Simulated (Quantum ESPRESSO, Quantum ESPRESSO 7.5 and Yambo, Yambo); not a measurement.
# WSeS (2H monolayer (Janus)): G0W0 with Yambo, start to end

Aim: the G0W0 gap of WSeS (2H monolayer (Janus)) on PBE, step by step.

Program: Quantum ESPRESSO 7.5 and Yambo 5.3.0. Level of theory: PBE and many-body steps on it, plane waves. Results are calculated unless marked as measured.

**What was measured.**

- Gap 1.84 eV: optical gap, neutral exciton emission from PL; photoluminescence; 300 K; monolayer (non-encapsulated monolayer on SiO2/Si) (“The Defects Genome of 2D Janus Transition Metal Dichalcogenides”, 2024, arxiv:2403.06165).

### Step 1. Set-up

The cell holds 3 atoms: 1 W, 1 S and 1 Se. Cell: a = 3.253 Å, b = 3.253 Å, c = 16.000 Å, α = 90.0°, β = 90.0°, γ = 120.0°. Vacuum lies along c.

The structure was relaxed with PBE. The runs that relaxed it are not among those shown. Spin-orbit coupling is left out unless a step names it.

### Step 2. Ground state

This step: Quantum ESPRESSO 7.5; DFT, PBE, plane waves, norm-conserving pseudopotentials.

The ground-state density comes first.

pw.in reads:

```
&control
  calculation = 'scf'
  prefix = 'x'
  outdir = 'o'
  pseudo_dir = 'pseudo'
/
&system
  ibrav = 0
  nat = 3
  ntyp = 3
  ecutwfc = 78.0
  nbnd = 23
  force_symmorphic = .true.
/
&electrons
  conv_thr = 1e-10
  electron_maxstep = 80
  mixing_beta = 0.5
/
ATOMIC_SPECIES
  W 183.84 W.upf
  S 32.06 S.upf
  Se 78.971 Se.upf
CELL_PARAMETERS angstrom
  3.2527246284 -0.0000000001 0.0000000000
  -1.6263623141 2.8169421597 0.0000000000
  0.0000000000 0.0000000000 16.0000000000
ATOMIC_POSITIONS crystal
  W 0.3333333333 0.6666666667 0.5036868736
  S 0.6666666667 0.3333333333 0.5997423433
  Se 0.6666666667 0.3333333333 0.3965707831
K_POINTS automatic
  12 12 1 0 0 0
```

Run with:

```console
$ OMP_NUM_THREADS=1 mpirun -n 4 pw.x -nk 4 -in pw.in > pw.out
```

Output:

```text
Program PWSCF v.7.5 starts

     This program is part of the open-source Quantum ESPRESSO suite
     for quantum simulation of materials; please cite
         "P. Giannozzi et al., J. Phys.:Condens. Matter 21 395502 (2009);
         "P. Giannozzi et al., J. Phys.:Condens. Matter 29 465901 (2017);
         "P. Giannozzi et al., J. Chem. Phys. 152 154105 (2020);
     in publications or presentations arising from this work. More details at
     Message from routine setup:
     using ibrav=0 with symmetry is DISCOURAGED, use correct ibrav instead

     G-vector sticks info

     bravais-lattice index     =            0
     lattice parameter (alat)  =       6.1468  a.u.
     unit-cell volume          =     989.3314 (a.u.)^3
     number of atoms/cell      =            3
     number of atomic types    =            3
     number of electrons       =        36.00
     number of Kohn-Sham states=           23
     kinetic-energy cutoff     =      78.0000  Ry
     charge density cutoff     =     312.0000  Ry
     scf convergence threshold =      1.0E-10
     mixing beta               =       0.5000
     number of iterations used =            8  plain     mixing
     Exchange-correlation= PBE
                           (   1   4   3   4   0   0   0)

     celldm(1)=   6.146759  celldm(2)=   0.000000  celldm(3)=   0.000000
     celldm(4)=   0.000000  celldm(5)=   0.000000  celldm(6)=   0.000000

     crystal axes: (cart. coord. in units of alat)
               a(1) = (   1.000000  -0.000000   0.000000 )
               a(2) = (  -0.500000   0.866025   0.000000 )
               a(3) = (   0.000000   0.000000   4.918953 )

     reciprocal axes: (cart. coord. in units 2 pi/alat)
               b(1) = (  1.000000  0.577350 -0.000000 )
               b(2) = (  0.000000  1.154701 -0.000000 )
               b(3) = ( -0.000000 -0.000000  0.203295 )
     Pseudo is Norm-conserving + core correction, Zval = 14.0
     Generated using ONCVPSP code by D. R. Hamann
     Using radial grid of 1396 points,  8 beta functions with:
     Pseudo is Norm-conserving + core correction, Zval =  6.0
     Generated using ONCVPSP code by D. R. Hamann
     Using radial grid of 1146 points,  6 beta functions with:
     Pseudo is Norm-conserving + core correction, Zval = 16.0
     Generated using ONCVPSP code by D. R. Hamann
     Using radial grid of 1214 points,  6 beta functions with:
     W                14.00   183.84000     W ( 1.00)
     S                 6.00    32.06000     S ( 1.00)
     Se               16.00    78.97100     Se( 1.00)

      6 Sym. Ops. (no inversion) found

   Cartesian axes

     site n.     atom                  positions (alat units)
         1        W      tau(   1) = (  -0.0000000   0.5773503   2.4776121  )
         2        S      tau(   2) = (   0.5000000   0.2886751   2.9501045  )
         3        Se     tau(   3) = (   0.5000000   0.2886751   1.9507131  )

     number of k points=    19
                       cart. coord. in units 2pi/alat
        k(    1) = (   0.0000000   0.0000000   0.0000000), wk =   0.0138889
        k(    2) = (   0.0000000   0.0962250   0.0000000), wk =   0.0833333
        k(    3) = (   0.0000000   0.1924501   0.0000000), wk =   0.0833333
        k(    4) = (   0.0000000   0.2886751   0.0000000), wk =   0.0833333
        k(    5) = (   0.0000000   0.3849002   0.0000000), wk =   0.0833333
        k(    6) = (   0.0000000   0.4811252   0.0000000), wk =   0.0833333
        k(    7) = (  -0.0000000  -0.5773503   0.0000000), wk =   0.0416667
        k(    8) = (   0.0833333   0.1443376   0.0000000), wk =   0.0833333
        k(    9) = (   0.0833333   0.2405626   0.0000000), wk =   0.1666667
        k(   10) = (   0.0833333   0.3367877   0.0000000), wk =   0.1666667
     [... 7 further rows ...]
        k(   18) = (   0.2500000   0.5292377   0.0000000), wk =   0.1666667
        k(   19) = (   0.3333333   0.5773503   0.0000000), wk =   0.0277778

     Dense  grid:    92101 G-vectors     FFT dimensions: (  36,  36, 180)

     Initial potential from superposition of free atoms

     starting charge      35.9994, renormalised to      36.0000
     Starting wfcs are   23 randomized atomic wfcs

     per-process dynamical memory:    79.5 Mb

     Self-consistent Calculation

     iteration #  1     ecut=    78.00 Ry     beta= 0.50

     Threshold (ethr) on eigenvalues was too large:
     Diagonalizing with lowered threshold

     total energy              =    -416.37670718 Ry
     estimated scf accuracy    <       0.09670900 Ry

     iteration #  2     ecut=    78.00 Ry     beta= 0.50

     total energy              =    -416.36330975 Ry
     estimated scf accuracy    <       0.17730847 Ry

     iteration #  3     ecut=    78.00 Ry     beta= 0.50

     total energy              =    -416.39508201 Ry
     estimated scf accuracy    <       0.05500307 Ry

     iteration #  4     ecut=    78.00 Ry     beta= 0.50

     total energy              =    -416.40037028 Ry
     estimated scf accuracy    <       0.00226387 Ry

     iteration #  5     ecut=    78.00 Ry     beta= 0.50

     total energy              =    -416.40087860 Ry
     estimated scf accuracy    <       0.00205325 Ry

     iteration #  6     ecut=    78.00 Ry     beta= 0.50

     total energy              =    -416.40109786 Ry
     estimated scf accuracy    <       0.00006690 Ry

     iteration #  7     ecut=    78.00 Ry     beta= 0.50

     total energy              =    -416.40111466 Ry
     estimated scf accuracy    <       0.00000754 Ry

     iteration #  8     ecut=    78.00 Ry     beta= 0.50

     total energy              =    -416.40111583 Ry
     estimated scf accuracy    <       0.00000043 Ry

     iteration #  9     ecut=    78.00 Ry     beta= 0.50

     total energy              =    -416.40111598 Ry
     estimated scf accuracy    <       0.00000012 Ry

     iteration # 10     ecut=    78.00 Ry     beta= 0.50

     total energy              =    -416.40111600 Ry
     estimated scf accuracy    <          7.0E-09 Ry

     iteration # 11     ecut=    78.00 Ry     beta= 0.50

     total energy              =    -416.40111600 Ry
     estimated scf accuracy    <          1.4E-10 Ry

     iteration # 12     ecut=    78.00 Ry     beta= 0.50

     End of self-consistent calculation

          k = 0.0000 0.0000 0.0000 ( 11539 PWs)   bands (ev):

   -72.6523 -46.1902 -46.1902 -46.1491 -46.1491 -46.1345 -36.8775 -36.7445
   -36.7445 -13.3325 -11.8476  -4.7733  -1.2842  -1.2842  -0.7981   0.1326
     0.1326   1.3376   4.2969   4.2969   4.5332   4.5332   5.8798

          k = 0.0000 0.0962 0.0000 ( 11519 PWs)   bands (ev):

   -72.6515 -46.1902 -46.1898 -46.1492 -46.1491 -46.1344 -36.8741 -36.7624
   -36.7487 -13.2258 -11.7999  -4.6413  -1.6093  -1.2059  -0.9665  -0.0150
     0.1261   1.2917   4.1111   4.1924   4.3530   4.5498   6.1739

          k = 0.0000 0.1925 0.0000 ( 11549 PWs)   bands (ev):

   -72.6493 -46.1902 -46.1889 -46.1496 -46.1492 -46.1340 -36.8649 -36.8108
   -36.7600 -12.9207 -11.6643  -4.2790  -2.2917  -1.4964  -1.0660  -0.2731
    -0.0080   1.0565   3.5872   4.1134   4.1453   4.9607   6.6445

          k = 0.0000 0.2887 0.0000 ( 11519 PWs)   bands (ev):

     [... further k-points ...]

     highest occupied, lowest unoccupied level (ev):     1.4014    3.0961

!    total energy              =    -416.40111600 Ry
     estimated scf accuracy    <          1.4E-11 Ry

     The total energy is the sum of the following terms:
     one-electron contribution =   -1451.48397185 Ry
     hartree contribution      =     724.21499559 Ry
     xc contribution           =     -87.95014422 Ry
     ewald contribution        =     398.81800448 Ry

     convergence has been achieved in  12 iterations

     XML data file, charge density, pseudopotentials, collected wavefunctions

=------------------------------------------------------------------------------=
   JOB DONE.
=------------------------------------------------------------------------------=
```

Elapsed: 34 s, on 4 MPI ranks of Arm Neoverse V1, shared host; peak memory 0.58 GiB; 2.2 min of CPU time.

This step gave:

```yaml
total_energy: -5665.4258 eV
gap: 1.695 eV
k_of_the_valence_top: 0.3333, 0.3333, 0
k_of_the_conduction_bottom: 0.3333, 0.3333, 0
least_direct_gap: 1.695 eV
```

The gap is direct, at (0.333, 0.333, 0.000).

### Step 3. Bands along the symmetry lines

Levels along a band path, at the cheap level, show where the edges lie and whether the meshes to come will hold them.

pw.in reads:

```
&control
  calculation = 'bands'
  prefix = 'x'
  outdir = 'o'
  pseudo_dir = 'pseudo'
/
&system
  ibrav = 0
  nat = 3
  ntyp = 3
  ecutwfc = 78.0
  nbnd = 24
  force_symmorphic = .true.
/
&electrons
  conv_thr = 1e-9
  electron_maxstep = 80
  diago_full_acc = .true.
  diago_thr_init = 5e-6
/
ATOMIC_SPECIES
  W 183.84 W.upf
  S 32.06 S.upf
  Se 78.971 Se.upf
CELL_PARAMETERS angstrom
  3.2527246284 -0.0000000001 0.0000000000
  -1.6263623141 2.8169421597 0.0000000000
  0.0000000000 0.0000000000 16.0000000000
ATOMIC_POSITIONS crystal
  W 0.3333333333 0.6666666667 0.5036868736
  S 0.6666666667 0.3333333333 0.5997423433
  Se 0.6666666667 0.3333333333 0.3965707831
K_POINTS crystal
  25
  0.00000000 0.00000000 0.00000000 1
  0.06250000 0.00000000 0.00000000 1
  0.12500000 0.00000000 0.00000000 1
  0.18750000 0.00000000 0.00000000 1
  0.25000000 0.00000000 0.00000000 1
  0.31250000 0.00000000 0.00000000 1
  0.37500000 0.00000000 0.00000000 1
  0.43750000 0.00000000 0.00000000 1
  0.50000000 0.00000000 0.00000000 1
  0.47916667 0.04166667 0.00000000 1
  0.45833333 0.08333333 0.00000000 1
  0.43750000 0.12500000 0.00000000 1
  0.41666666 0.16666666 0.00000000 1
  0.39583333 0.20833333 0.00000000 1
  0.37500000 0.25000000 0.00000000 1
  0.35416666 0.29166666 0.00000000 1
  0.33333333 0.33333333 0.00000000 1
  0.29166666 0.29166666 0.00000000 1
  0.25000000 0.25000000 0.00000000 1
  0.20833333 0.20833333 0.00000000 1
  0.16666666 0.16666666 0.00000000 1
  0.12500000 0.12500000 0.00000000 1
  0.08333333 0.08333333 0.00000000 1
  0.04166667 0.04166667 0.00000000 1
  0.00000000 0.00000000 0.00000000 1
```

Output:

```text
[banner, memory and clock lines left out]
Program PWSCF v.7.5 starts

     Atomic positions and unit cell read from directory:
     o/x.save/

     Message from routine setup:
     using ibrav=0 with symmetry is DISCOURAGED, use correct ibrav instead

     G-vector sticks info

     bravais-lattice index     =            0
     lattice parameter (alat)  =       6.1468  a.u.
     unit-cell volume          =     989.3314 (a.u.)^3
     number of atoms/cell      =            3
     number of atomic types    =            3
     number of electrons       =        36.00
     number of Kohn-Sham states=           24
     kinetic-energy cutoff     =      78.0000  Ry
     charge density cutoff     =     312.0000  Ry
     Exchange-correlation= PBE
                           (   1   4   3   4   0   0   0)

     celldm(1)=   6.146759  celldm(2)=   0.000000  celldm(3)=   0.000000
     celldm(4)=   0.000000  celldm(5)=   0.000000  celldm(6)=   0.000000

     crystal axes: (cart. coord. in units of alat)
               a(1) = (   1.000000  -0.000000   0.000000 )
               a(2) = (  -0.500000   0.866025   0.000000 )
               a(3) = (   0.000000   0.000000   4.918953 )

     reciprocal axes: (cart. coord. in units 2 pi/alat)
               b(1) = (  1.000000  0.577350 -0.000000 )
               b(2) = (  0.000000  1.154701 -0.000000 )
               b(3) = ( -0.000000 -0.000000  0.203295 )
     Pseudo is Norm-conserving + core correction, Zval = 14.0
     Generated using ONCVPSP code by D. R. Hamann
     Using radial grid of 1396 points,  8 beta functions with:
     Pseudo is Norm-conserving + core correction, Zval =  6.0
     Generated using ONCVPSP code by D. R. Hamann
     Using radial grid of 1146 points,  6 beta functions with:
     Pseudo is Norm-conserving + core correction, Zval = 16.0
     Generated using ONCVPSP code by D. R. Hamann
     Using radial grid of 1214 points,  6 beta functions with:
     W                14.00   183.84000     W ( 1.00)
     S                 6.00    32.06000     S ( 1.00)
     Se               16.00    78.97100     Se( 1.00)

      6 Sym. Ops. (no inversion) found

   Cartesian axes

     site n.     atom                  positions (alat units)
         1        W      tau(   1) = (  -0.0000000   0.5773503   2.4776121  )
         2        S      tau(   2) = (   0.5000000   0.2886751   2.9501045  )
         3        Se     tau(   3) = (   0.5000000   0.2886751   1.9507131  )

     number of k points=    25
                       cart. coord. in units 2pi/alat
        k(    1) = (   0.0000000   0.0000000   0.0000000), wk =   0.0800000
        k(    2) = (   0.0625000   0.0360844   0.0000000), wk =   0.0800000
        k(    3) = (   0.1250000   0.0721688   0.0000000), wk =   0.0800000
[...]
[... 13 further rows ...]
        k(   24) = (   0.0416667   0.0721688   0.0000000), wk =   0.0800000
        k(   25) = (   0.0000000   0.0000000   0.0000000), wk =   0.0800000

     Dense  grid:    92101 G-vectors     FFT dimensions: (  36,  36, 180)

     The potential is recalculated from file :
     o/x.save/charge-density

     Starting wfcs are   23 randomized atomic wfcs +    1 random wfcs

     Band Structure Calculation

     End of band structure calculation

          k = 0.0000 0.0000 0.0000 ( 11539 PWs)   bands (ev):

   -72.6524 -46.1902 -46.1902 -46.1491 -46.1491 -46.1345 -36.8776 -36.7446
   -36.7446 -13.3325 -11.8476  -4.7733  -1.2842  -1.2842  -0.7981   0.1326
     0.1326   1.3376   4.2969   4.2969   4.5332   4.5332   5.8796   6.7398

          k = 0.0625 0.0361 0.0000 ( 11517 PWs)   bands (ev):

[...]
k = 0.1250 0.0722 0.0000 ( 11533 PWs)   bands (ev):

[...]
k = 0.0417 0.0722 0.0000 ( 11507 PWs)   bands (ev):

[...]
k = 0.0000 0.0000 0.0000 ( 11539 PWs)   bands (ev):

[...]
-36.7446 -13.3325 -11.8476  -4.7733  -1.2842  -1.2842  -0.7981   0.1326
     0.1326   1.3376   4.2969   4.2969   4.5332   4.5332   5.8796   6.7395

     XML data file, pseudopotentials, collected wavefunctions
```

Wall time 13 s (4 MPI ranks); peak memory 0.41 GiB.

Numbers from this step:

| Property | Result |
| --- | --- |
| gap | 1.695 eV |
| k of the valence top | 0.3333, 0.3333, 0 |
| k of the conduction bottom | 0.3333, 0.3333, 0 |
| least direct gap | 1.695 eV |

The gap is 1.695 eV, as in the run before at this level.

Electronic bands along the path, in eV, zero at the top of the highest filled band:

```
  point  band 15  band 16  band 17  band 18  band 19  band 20  band 21  band 22
      Γ    -2.20    -1.27    -1.27    -0.06     2.90     2.90     3.13     3.13
halfway    -2.59    -1.70    -1.61    -0.79     2.06     2.48     3.05     4.00
      M    -3.19    -2.11    -1.03    -0.90     2.61     2.95     3.81     4.53
halfway    -3.34    -2.69    -2.11    -0.36     2.31     3.23     3.63     4.43
      K    -3.77    -3.24    -2.31     0.00     1.69     3.10     3.74     5.17
halfway    -3.27    -2.07    -1.41    -0.70     1.82     2.57     2.89     4.35
      Γ    -2.20    -1.27    -1.27    -0.06     2.90     2.90     3.13     3.13
```

[end of part 1 of 3]

[Paths, hosts, dates, memory and timing lines, banners, echoed tables and standing remarks are left out of the program output.]

[Logs are printed without paths, hosts, clocks, repeated set-up lines and the standing remarks that a program may print on its own settings, such as how far it seeks lower states.]

[Runs of the session that timed out or met a known fault of the program may be left out.]

[Hosts, paths, dates, database ids (printed as entryN), source tags and the programs' standing remarks are cut or masked in the printed files.]
